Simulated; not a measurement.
# TiO2: band edges, effective masses and transport

How do electrons and holes move in TiO2? Find the band edges, their curvature and the transport coefficients against doping.

Method: DFT PBEsol, scalar-relativistic, plane waves, PAW; PAW set soft_1.

## Step 1: Starting point

Symmetry: P3_121, No. 152, trigonal system. The conventional cell has a = 5.291 Å, b = 5.291 Å, c = 6.133 Å, α = 90.00°, β = 90.00°, γ = 120.00°. Ti has 4 O at 1.73 to 1.88 Å nearest. Nearest to O lie 2 Ti at 1.73 to 1.88 Å. Farther neighbours and most contacts between anions are not listed.

## Step 2: A first look on a coarse mesh

A coarse mesh with broad smearing shows cheaply whether there is a gap and how far the cell is from rest. The later settings follow from it.

input.yaml reads:

```yaml
crystal:
  lattice:
    - [5.291, 0.0, 0.0]
    - [-2.6455, 4.5821404114, 0.0]
    - [0.0, 0.0, 6.133]
  atoms:
    - { symbol: Ti, position: [0.453, 0.0, 0.3333333333] }
    - { symbol: Ti, position: [0.0, 0.453, 0.6666666667] }
    - { symbol: Ti, position: [0.547, 0.547, 0.0] }
    - { symbol: O, position: [0.408, 0.303, 0.215] }
    - { symbol: O, position: [0.697, 0.105, 0.5483333333] }
    - { symbol: O, position: [0.895, 0.592, 0.8816666667] }
    - { symbol: O, position: [0.303, 0.408, 0.785] }
    - { symbol: O, position: [0.105, 0.697, 0.4516666667] }
    - { symbol: O, position: [0.592, 0.895, 0.1183333333] }
kpoints:
  mp_grid: { grid: [6, 6, 4] }
hamiltonian:
  xc: pbesol
  pseudopotentials: { kind: paw, paw: { folder: soft_1 }, xc_functional: pbe }
scf:
  occupations: { method: gaussian, width: 0.1 }
output:
  forces: true
  stress: true
  eigenvalues: true
basis:
  ecutwfc: 600.0
```

Command:

```sh
> dft run input.yaml --threads 8 --pin off --max-ram 16384MiB --backend cpu --events-out ev --progress --plain --runs-dir out
```

Numbers of over 12 decimals in the logs are rounded to 6 here.

Log:

```text
Engine: dft, aarch64-unknown-linux-gnu
Pseudopotentials: kind: paw
Pseudopotential: Ti, paw, valence charge 12, recommended cutoff 420 eV (normal), soft_1/Ti.paw
Pseudopotential: O, paw, valence charge 6, recommended cutoff 420 eV (normal), soft_1/O.paw
Functional definition: PBEsol
  exchange = pbesol_x
  correlation = pbesol_c
Crystal: 9 atoms, lattice volume = 148.689 Å³
Basis set: ecut = 600 eV, 4933 PW (Γ), exchange–correlation on 90×90×100 points (8 copies of the dense FFT grid, shifted against one another)
Bands: 45, of which v1, the nominal top of the filled ones, is band 36 counted from 1 (35 counted from 0)
Symmetry: 6 space group operations
Space group: P3121 (ITA 152), of the structure as read, at distance tolerance 5.3e-5 Å
k-points: 24 of 144 (time reversal used)
Non-local potential: Ti, projectors of the file, l = 0: 3, l = 1: 2, l = 2: 3, l = 3: 1
Non-local potential: O, projectors of the file, l = 0: 2, l = 1: 2, l = 2: 1
PAW form: soft (Blöchl's): semilocal exchange-correlation on the pseudo side does not see the compensation charge
PAW frozen core: Ti, regenerated for the run's functional, and the local potential with it (the file was generated under x = pbe(κ = 0.804, μ = 0.219515), c = pbe(β = 0.066725))
PAW frozen core: O, regenerated for the run's functional, and the local potential with it (the file was generated under x = pbe(κ = 0.804, μ = 0.219515), c = pbe(β = 0.066725))
PAW one-centre angular grid: Ti, 590 points (default); XC on 64 Gauss nodes
PAW one-centre angular grid: O, 110 points (default); XC on 64 Gauss nodes
Initial density: superposition of atomic densities (chi_scale 0.1, normalization cell, long waves kept (reshape's long-wave potential 0.01 eV rms))
Initial wavefunctions: pseudopotential atomic-orbital guess
Functional: x = pbesol(κ = 0.804, μ = 0.123457), c = pbesol(β = 0.046)
SCF iter   1: F=—  HF=-10799.905272 eV  |F-HF|=—  |Δ(HF+E_count)|=         —  Δρ=5.63e-2  dr2=6.56e0  ethr=3.10e-3  ⟨swp⟩=5.4  Hψ=3702  notcnv=0
preconditioner: auto → Resta (q_TF=auto, 2.418 Å⁻¹)  ε∞=5.6  [insulator: Δε(μ)=3.166 eV  Ē_g=9.835 eV  σ=0.100 eV  W_gap=1.00  n_scr=28 (ndim 8)  ℏωp=21.1 eV  f_vac=0.064  D(μ)=0.00/eV (n_scr^D=0)  ε∞_Penn≈5.6]
SCF iter   2: F=—  HF=-10798.393679 eV  |F-HF|=—  |Δ(HF+E_count)|=    1.51e0  Δρ=3.05e-2  dr2=2.02e0  ethr=3.10e-3  ⟨swp⟩=3.1  Hψ=1975  notcnv=0  defer=77
SCF iter   3: F=—  HF=-10798.009960 eV  |F-HF|=—  |Δ(HF+E_count)|=   3.84e-1  Δρ=2.28e-2  dr2=7.44e-1  ethr=2.81e-3  ⟨swp⟩=2.9  Hψ=1770  notcnv=0  defer=53
automatic band count: iteration 3 solves 44 bands in place of 45: the levels show a gap, and the empty bands left out lie too high to hold charge; the band table lists the bands solved (type scf.n_extra_bands for more)
SCF iter   4: F=—  HF=-10797.927941 eV  |F-HF|=—  |Δ(HF+E_count)|=   8.20e-2  Δρ=9.32e-3  dr2=1.57e-1  ethr=1.03e-3  ⟨swp⟩=2.9  Hψ=1646  notcnv=0  defer=53
SCF iter   5: F=—  HF=-10797.933939 eV  |F-HF|=—  |Δ(HF+E_count)|=   6.00e-3  Δρ=2.88e-3  dr2=1.68e-2  ethr=2.18e-4  ⟨swp⟩=2.6  Hψ=1651  notcnv=0  defer=59
SCF iter   6: F=—  HF=-10797.949559 eV  |F-HF|=—  |Δ(HF+E_count)|=   1.56e-2  Δρ=5.73e-4  dr2=8.16e-4  ethr=2.33e-5  ⟨swp⟩=2.0  Hψ=1435  notcnv=0  defer=35
automatic band count: iteration 6 solves 43 bands in place of 44: the levels show a gap, and the empty bands left out lie too high to hold charge; the band table lists the bands solved (type scf.n_extra_bands for more)
SCF iter   7: F=—  HF=-10797.951318 eV  |F-HF|=—  |Δ(HF+E_count)|=   1.76e-3  Δρ=1.06e-4  dr2=2.99e-5  ethr=1.13e-6  ⟨swp⟩=2.0  Hψ=1573  notcnv=0  defer=35
SCF iter   8: F=—  HF=-10797.951179 eV  |F-HF|=—  |Δ(HF+E_count)|=   1.38e-4  Δρ=4.37e-5  dr2=3.34e-6  ethr=4.15e-8  ⟨swp⟩=2.0  Hψ=1555  notcnv=0  defer=35
SCF iter   9: F=—  HF=-10797.951181 eV  |F-HF|=—  |Δ(HF+E_count)|=   1.74e-6  Δρ=7.25e-6  dr2=1.44e-7  ethr=4.64e-9  ⟨swp⟩=2.1  Hψ=1458  notcnv=0  defer=35
SCF iter  10: F=-10797.951181 eV  HF=-10797.951181 eV  |F-HF|=1.86e-8  |Δ(HF+E_count)|=   1.66e-7  Δρ=3.57e-6  dr2=2.09e-8  ethr=1.39e-10  ⟨swp⟩=11.2  Hψ=4304  notcnv=0
SCF 1 converged in 10 iterations: F = -10797.951181 eV  dr2 = 2.09e-8
  greatest PAW one-centre occupation: 0.998 electrons in one spin orbital (limit 2), on the Ti atom at site 0 (counted from 0), in its partial waves of l = 0
SCF converged after 10 iterations
Free energy (F): -10797.951181 eV
Harris-Foulkes:  -10797.951181 eV  (|F-HF|=1.86e-8)
Internal energy: -10797.951181 eV  (E = F + TS)
E sigma→0 (E₀):  -10797.951181 eV
Fermi energy:    4.102002 eV
--- Per-component energies (eV) ---
  E_band       = -982.452119
  E_kinetic    = 1848.694226
  E_local      = -7395.425101  (includes V_loc(G=0)·N_el)
  E_nonlocal   = 497.974866
  E_hartree    = 2910.234250
  E_xc         = -768.233765
  E_vxc        = -976.530589  (∫ρ·V_xc dr)
  E_paw        = -3991.470929  (= ΣΔE_a)
  E_vpaw       = -777.635514  (= ΣTr[D̂ρ^β])
  E_aug_tail   = 0.001111  (compensation charges beyond the density's cutoff)
  E_ewald      = -3900.355720
  E_core_change = 0.629881  (= ΣΔE_core)
  E_smearing   = -0.000000  (= −TS)
  E_closure    = 0.000000  (closes the sum)
  Σ components = -10797.951181   (vs F -10797.951181, Δ=0.00e0)
--- Forces (eV/Å), atoms counted from 1 ---
  atom   1  Ti    -2.09133420     0.00000000    -0.00000000
  atom   2  Ti     1.04566710    -1.81114855     0.00000000
  atom   3  Ti     1.04566710     1.81114855     0.00000000
  atom   4  O      0.39563213    -1.27627927     1.31216438
  atom   5  O      0.90747420     0.98076711     1.31216438
  atom   6  O     -1.30310634     0.29551216     1.31216438
  atom   7  O     -1.30310634    -0.29551216    -1.31216438
  atom   8  O      0.39563213     1.27627927    -1.31216438
  atom   9  O      0.90747420    -0.98076711    -1.31216438
  max |Σ_I F_I| component: 4.44e-16 eV/Å
--- Stress (GPa, compression-positive) ---
        1.796890       0.000000       0.000000
       -0.000000       1.796890       0.000000
        0.000000      -0.000000       6.488383
  P = ⅓ Tr σ = 3.3607 GPa (33.607 kbar)
--- Band table (eV; the first three rows and the last of 24) ---
  k-point 0: bands = [... 32 lower, 1.4926, 1.9168, 1.9366, 1.9366, 5.9957, 6.5300, 6.5300, 6.9751, ... 3 higher]
  k-point 1: bands = [... 32 lower, 1.5212, 1.9866, 1.9951, 2.0612, 6.1636, 6.2015, 6.6874, 6.8042, ... 3 higher]
  k-point 2: bands = [... 32 lower, 1.5031, 2.0470, 2.0470, 2.1659, 6.0455, 6.5082, 6.5082, 6.7135, ... 3 higher]
  k-point 23: bands = [... 32 lower, 1.3634, 1.7906, 1.7906, 1.9338, 6.7105, 6.7105, 6.8131, 7.0708, ... 3 higher]
```

Wall time 3.8 s (8 threads of Arm Neoverse V1, shared host); peak memory 0.83 GiB.

The column dr2 measures how far the density is from self-consistency, as an energy; F and HF (Harris–Foulkes) agree once it is small.

This step gave:

```yaml
free_energy: -10797.9512 eV
pressure: 3.361 GPa
energy_per_atom: -1199.7724 eV
volume_per_atom: 16.52 Å³/atom
vbm_k: 0, -0.5, 0
cbm_k: 0, 0, 0
gap_on_the_ground_state_mesh: 3.790 eV
direct_gap_on_the_ground_state_mesh: 3.880 eV
```

Force by atom:

```
atom  x (eV/Å)  y (eV/Å)  z (eV/Å)  size
 Ti1     -2.09      0.00      0.00  2.09
 Ti2      1.05     -1.81      0.00  2.09
 Ti3      1.05      1.81      0.00  2.09
  O4      0.40     -1.28      1.31  1.87
  O5      0.91      0.98      1.31  1.87
  O6     -1.30      0.30      1.31  1.87
  O7     -1.30     -0.30     -1.31  1.87
  O8      0.40      1.28     -1.31  1.87
  O9      0.91     -0.98     -1.31  1.87
```

The cell starts compressed (3.4 GPa), and the mesh shows a gap of 3.79 eV.

## Step 3: Rough relaxation

The start is far from rest, so a rough relaxation on the coarse mesh comes first.

Changes to input.yaml since step 2:

```diff
@@ -28 +28,6 @@
   ecutwfc: 600.0
+relax:
+  adjacent_minimum: "off"
+  f_tol: 0.05
+  max_steps: 80
+  cell: { stress_tol: 0.5 }
```

Log:

```text
[...]
Crystal: 9 atoms, lattice volume = 148.689 Å³
Basis set: ecut = 600 eV, 4933 PW (Γ), exchange–correlation on 90×90×100 points (8 copies of the dense FFT grid, shifted against one another)
Bands: 45, of which v1, the nominal top of the filled ones, is band 36 counted from 1 (35 counted from 0)
Symmetry: 6 space group operations
[...]
k-points: 24 of 144 (time reversal used)
[...]
SCF iter   1: F=—  HF=-10799.905272 eV  |F-HF|=—  |Δ(HF+E_count)|=         —  Δρ=5.63e-2  dr2=6.56e0  ethr=3.10e-3  ⟨swp⟩=5.4  Hψ=3702  notcnv=0
[...]
SCF iter  10: F=-10797.951181 eV  HF=-10797.951181 eV  |F-HF|=2.60e-8  |Δ(HF+E_count)|=   1.66e-7  Δρ=3.52e-6  dr2=2.13e-8  ethr=1.39e-10  ⟨swp⟩=11.8  Hψ=4562  notcnv=0
SCF 1 converged in 10 iterations: F = -10797.951181 eV  dr2 = 2.13e-8
[...]
relax step   1: F+E_penalty+E_count = -10797.95118113 eV  Δ(F+E_penalty+E_count) = +0.000e0 eV  max|allowed force component| = 2.091e0 eV/Å  Δτ_max = 0.0000 Å  P = +3.361 GPa  Ω = 148.689 Å³  (10 SCF iters, dr2 threshold 1.00e-7 eV, accepted)
Crystal: 9 atoms, lattice volume = 152.714 Å³
Basis set: ecut = 600 eV, 5077 PW (Γ), exchange–correlation on 90×90×100 points (8 copies of the dense FFT grid, shifted against one another)
[...]
iter 1 solved again at ethr=6.24e-5 eV; its pass at ethr=3.10e-3 eV (dr2=4.49e-2 eV) is discarded
[...]
SCF iter   7: F=-10798.260055 eV  HF=-10798.260055 eV  |F-HF|=2.46e-7  |Δ(HF+E_count)|=   4.13e-6  Δρ=1.12e-5  dr2=2.95e-7  ethr=1.25e-9  ⟨swp⟩=4.0  Hψ=4468  notcnv=0
SCF 2 converged in 7 iterations: F = -10798.260055 eV  dr2 = 2.95e-7
[...]
relax step   2: F+E_penalty+E_count = -10798.26005542 eV  Δ(F+E_penalty+E_count) = -3.089e-1 eV  max|allowed force component| = 1.452e0 eV/Å  Δτ_max = 0.0584 Å  P = +1.021 GPa  Ω = 152.714 Å³  energy of the carried Pulay correction = -3.541e-4 eV  (7 SCF iters, dr2 threshold 9.00e-7 eV, accepted)
Crystal: 9 atoms, lattice volume = 163.340 Å³
Basis set: ecut = 600 eV, 5495 PW (Γ), exchange–correlation on 90×90×100 points (8 copies of the dense FFT grid, shifted against one another)
[...]
SCF iter   8: F=-10798.510798 eV  HF=-10798.510798 eV  |F-HF|=2.94e-7  |Δ(HF+E_count)|=   2.98e-6  Δρ=8.09e-6  dr2=1.90e-7  ethr=1.25e-9  ⟨swp⟩=6.4  Hψ=4304  notcnv=0
SCF 3 converged in 8 iterations: F = -10798.510798 eV  dr2 = 1.90e-7
relax step   3: F+E_penalty+E_count = -10798.51079840 eV  Δ(F+E_penalty+E_count) = -2.507e-1 eV  max|allowed force component| = 2.103e-1 eV/Å  Δτ_max = 0.2000 Å  P = +1.971 GPa  Ω = 163.340 Å³  energy of the carried Pulay correction = -1.245e-3 eV  (8 SCF iters, dr2 threshold 9.00e-7 eV, accepted)
[...]
relax step   4: F+E_penalty+E_count = -10798.53200457 eV  Δ(F+E_penalty+E_count) = -2.121e-2 eV  max|allowed force component| = 1.001e-1 eV/Å  Δτ_max = 0.0907 Å  P = -1.266 GPa  Ω = 172.119 Å³  energy of the carried Pulay correction = -1.937e-3 eV  (7 SCF iters, dr2 threshold 9.00e-7 eV, accepted)
[...]
relax step   5: F+E_penalty+E_count = -10798.53924558 eV  Δ(F+E_penalty+E_count) = -7.241e-3 eV  max|allowed force component| = 7.582e-2 eV/Å  Δτ_max = 0.0428 Å  P = -0.059 GPa  Ω = 167.882 Å³  energy of the carried Pulay correction = -1.608e-3 eV  (6 SCF iters, dr2 threshold 9.00e-7 eV, accepted)
[...]
relax step   6: F+E_penalty+E_count = -10798.54457515 eV  Δ(F+E_penalty+E_count) = -5.330e-3 eV  max|allowed force component| = 2.318e-3 eV/Å  Δτ_max = 0.0796 Å  P = +0.099 GPa  Ω = 171.148 Å³  energy of the carried Pulay correction = -1.862e-3 eV  (7 SCF iters, dr2 threshold 3.59e-7 eV, accepted)
[...]
relax step   7: F+E_penalty+E_count = -10798.54471499 eV  Δ(F+E_penalty+E_count) = -1.398e-4 eV  max|allowed force component| = 3.808e-2 eV/Å  Δτ_max = 0.0783 Å  P = -0.616 GPa  Ω = 174.980 Å³  energy of the carried Pulay correction = -2.154e-3 eV  (9 SCF iters, accepted)
[...]
relax step   8: F+E_penalty+E_count = -10798.54609718 eV  Δ(F+E_penalty+E_count) = -1.382e-3 eV  max|allowed force component| = 1.945e-2 eV/Å  Δτ_max = 0.0261 Å  P = -0.058 GPa  Ω = 173.346 Å³  energy of the carried Pulay correction = -2.031e-3 eV  (6 SCF iters, dr2 threshold 9.00e-7 eV, accepted)
Basis set: ecut = 600 eV, 5749 PW (Γ), exchange–correlation on 96×96×100 points (8 copies of the dense FFT grid, shifted against one another)
[...]
SCF iter   5: F=-10798.548583 eV  HF=-10798.548583 eV  |F-HF|=3.34e-9  |Δ(HF+E_count)|=   1.51e-7  Δρ=8.21e-7  dr2=1.11e-9  ethr=1.25e-11  ⟨swp⟩=5.3  Hψ=3709  notcnv=0
SCF 9 converged in 5 iterations: F = -10798.548583 eV  dr2 = 1.11e-9
[...]
relax step   9: F+E_penalty+E_count = -10798.54858255 eV  Δ(F+E_penalty+E_count) = -2.485e-3 eV  max|allowed force component| = 1.946e-2 eV/Å  Δτ_max = 0.0000 Å  P = -0.059 GPa  Ω = 173.346 Å³  stress off target by 7.00e-2 GPa  SCF on the basis re-selected at this cell (its energy is not comparable with the rows above)  (5 SCF iters)
basis re-selected at this cell: Δ(F+E_penalty+E_count) = -2.485e-3 eV, ΔP = -0.001 GPa vs the last step (what re-selecting the basis moved, of the pressure what is left beyond the Pulay correction that the steps carried, after the strain that the cell walked since its last selection, with what the two solves' SCF thresholds leave and, on support functions, any second-order correction that the steps lacked; it is no measure of the basis error at this ecutwfc). The dense FFT grid was sized anew with the basis: this SCF ran on 48×48×50 points, the steps before it on 45×45×50, so part of this shift can come from that change (see relax.cell in the input reference). [rest of the remark cut]
SCF converged after 5 iterations
Free energy (F): -10798.548583 eV
[...]
Internal energy: -10798.548583 eV  (E = F + TS)
E sigma→0 (E₀):  -10798.548583 eV
Fermi energy:    2.627629 eV
[...]
--- Forces (eV/Å), atoms counted from 1 ---
  atom   1  Ti     0.01945766    -0.00000000     0.00000000
  atom   2  Ti    -0.00972883     0.01685083    -0.00000000
  atom   3  Ti    -0.00972883    -0.01685083     0.00000000
  atom   4  O      0.00040157     0.01087280    -0.01365126
  atom   5  O     -0.00961691    -0.00508863    -0.01365126
  atom   6  O      0.00921534    -0.00578417    -0.01365126
  atom   7  O      0.00921534     0.00578417     0.01365126
  atom   8  O      0.00040157    -0.01087280     0.01365126
  atom   9  O     -0.00961691     0.00508863     0.01365126
  max |Σ_I F_I| component: 8.67e-18 eV/Å
--- Stress (GPa, compression-positive) ---
       -0.053756       0.000000       0.000000
        0.000000      -0.053756       0.000000
        0.000000       0.000000      -0.069965
  P = ⅓ Tr σ = -0.0592 GPa (-0.592 kbar)
--- Band table (eV; the first three rows and the last of 24) ---
  k-point 0: bands = [... 32 lower, 0.0075, 0.5739, 0.5739, 0.6697, 4.3738, 5.0511, 5.0511, 5.6082, ... 5 higher]
  k-point 1: bands = [... 32 lower, 0.4059, 0.6093, 0.7755, 0.7773, 4.5220, 4.6310, 5.1297, 5.3797, ... 5 higher]
  k-point 2: bands = [... 32 lower, 0.3649, 0.8611, 0.8794, 0.8794, 4.4223, 4.8414, 4.8414, 5.2446, ... 5 higher]
  k-point 23: bands = [... 32 lower, 0.0919, 0.3129, 0.3129, 0.5139, 5.1820, 5.4013, 5.4013, 5.6715, ... 5 higher]
--- Relaxed structure (8 steps of the walk, 8 accepted, 1 SCFs on fresh bases) ---
  F+E_penalty+E_count = -10798.54858255 eV   max|allowed force component| = 1.946e-2 eV/Å   (the final SCF, on the basis selected at the relaxed cell)
  cell:  # Å, volume = 173.3455 Å³
    - [5.674649, 0.0, 5.835134964609058e-17]
    - [-2.837325, 4.914390, -2.917567482304529e-17]
    - [6.763727601216965e-17, 0, 6.215900]
  atoms:
    - { symbol: Ti, position: [0.484327, 0, 0.333333] }
    - { symbol: Ti, position: [7.532059380304667e-17, 0.484327, 0.666667] }
    - { symbol: Ti, position: [0.515673, 0.515673, -2.423780812329032e-18] }
    - { symbol: O, position: [0.423994, 0.241113, 0.189016] }
    - { symbol: O, position: [0.758887, 0.182880, 0.522350] }
    - { symbol: O, position: [0.817120, 0.576006, 0.855683] }
    - { symbol: O, position: [0.241113, 0.423994, 0.810984] }
    - { symbol: O, position: [0.182880, 0.758887, 0.477650] }
    - { symbol: O, position: [0.576006, 0.817120, 0.144317] }
```

Run time: 37 s. Hardware: 8 threads; peak memory 0.98 GiB; 4.7 min of CPU time.

Step by step:

```
step  energy less that of the first step (eV)  largest force component (eV/Å)  pressure (GPa)  volume (Å³)
   1                                   0.0000                          2.0913            3.36       148.69
   2                                  -0.3089                          1.4516            1.02       152.71
   3                                  -0.5596                          0.2103            1.97       163.34
   4                                  -0.5808                          0.1001           -1.27       172.12
   5                                  -0.5881                          0.0758           -0.06       167.88
   6                                  -0.5934                          0.0023            0.10       171.15
   7                                  -0.5935                          0.0381           -0.62       174.98
   8                                  -0.5949                          0.0195           -0.06       173.35
  9*                                  -0.5974                          0.0195           -0.06       173.35
```

Relaxation steps marked * repeat the geometry before them on a plane-wave basis chosen anew for their cell, so energy and pressure can jump there.

The run keeps the 6 symmetry operations that it works with, so distortions that break them were not tested.

```
conventional cell, symmetrised  before  after   change
                         a (Å)   5.291  5.675   +7.3 %
                         b (Å)   5.291  5.675   +7.3 %
                         c (Å)   6.133  6.216   +1.4 %
              volume (Å³/atom)   16.52  19.26  +16.6 %
```

The atoms that moved most (Å, as changes of fractional coordinates times the final cell):

```
atom      dx      dy      dz  length
  O6  -0.397  -0.079  -0.162   0.435
  O9   0.130  -0.383   0.162   0.435
  O7  -0.397   0.079   0.162   0.435
  O4   0.266  -0.304  -0.162   0.435
  O8   0.266   0.304   0.162   0.435
  O5   0.130   0.383  -0.162   0.435
 Ti2  -0.089   0.154   0.000   0.178
 Ti3  -0.089  -0.154   0.000   0.178
```

This step gave:

- free energy: -10798.5486 eV
- pressure: -0.05916 GPa
- energy per atom: -1199.8387 eV
- volume per atom: 19.26 Å³/atom
- VBM k: 0, 0, -0.5
- gap on the ground-state mesh: 3.494 eV
- direct gap on the ground-state mesh: 3.543 eV

The relaxation ends with a largest force component of 0.019 eV/Å and a pressure of -0.06 GPa.

(Continued in part 2 of 3.)

[Launcher and loader lines and one remark on files are left out of these logs.]

[Logs are printed without paths, hosts, clocks, repeated set-up lines and the standing remarks that a program may print on its own settings, such as how far it seeks lower states.]

[Hosts, paths, dates, database ids (printed as entryN), source tags and the programs' standing remarks are cut or masked in the printed files.]
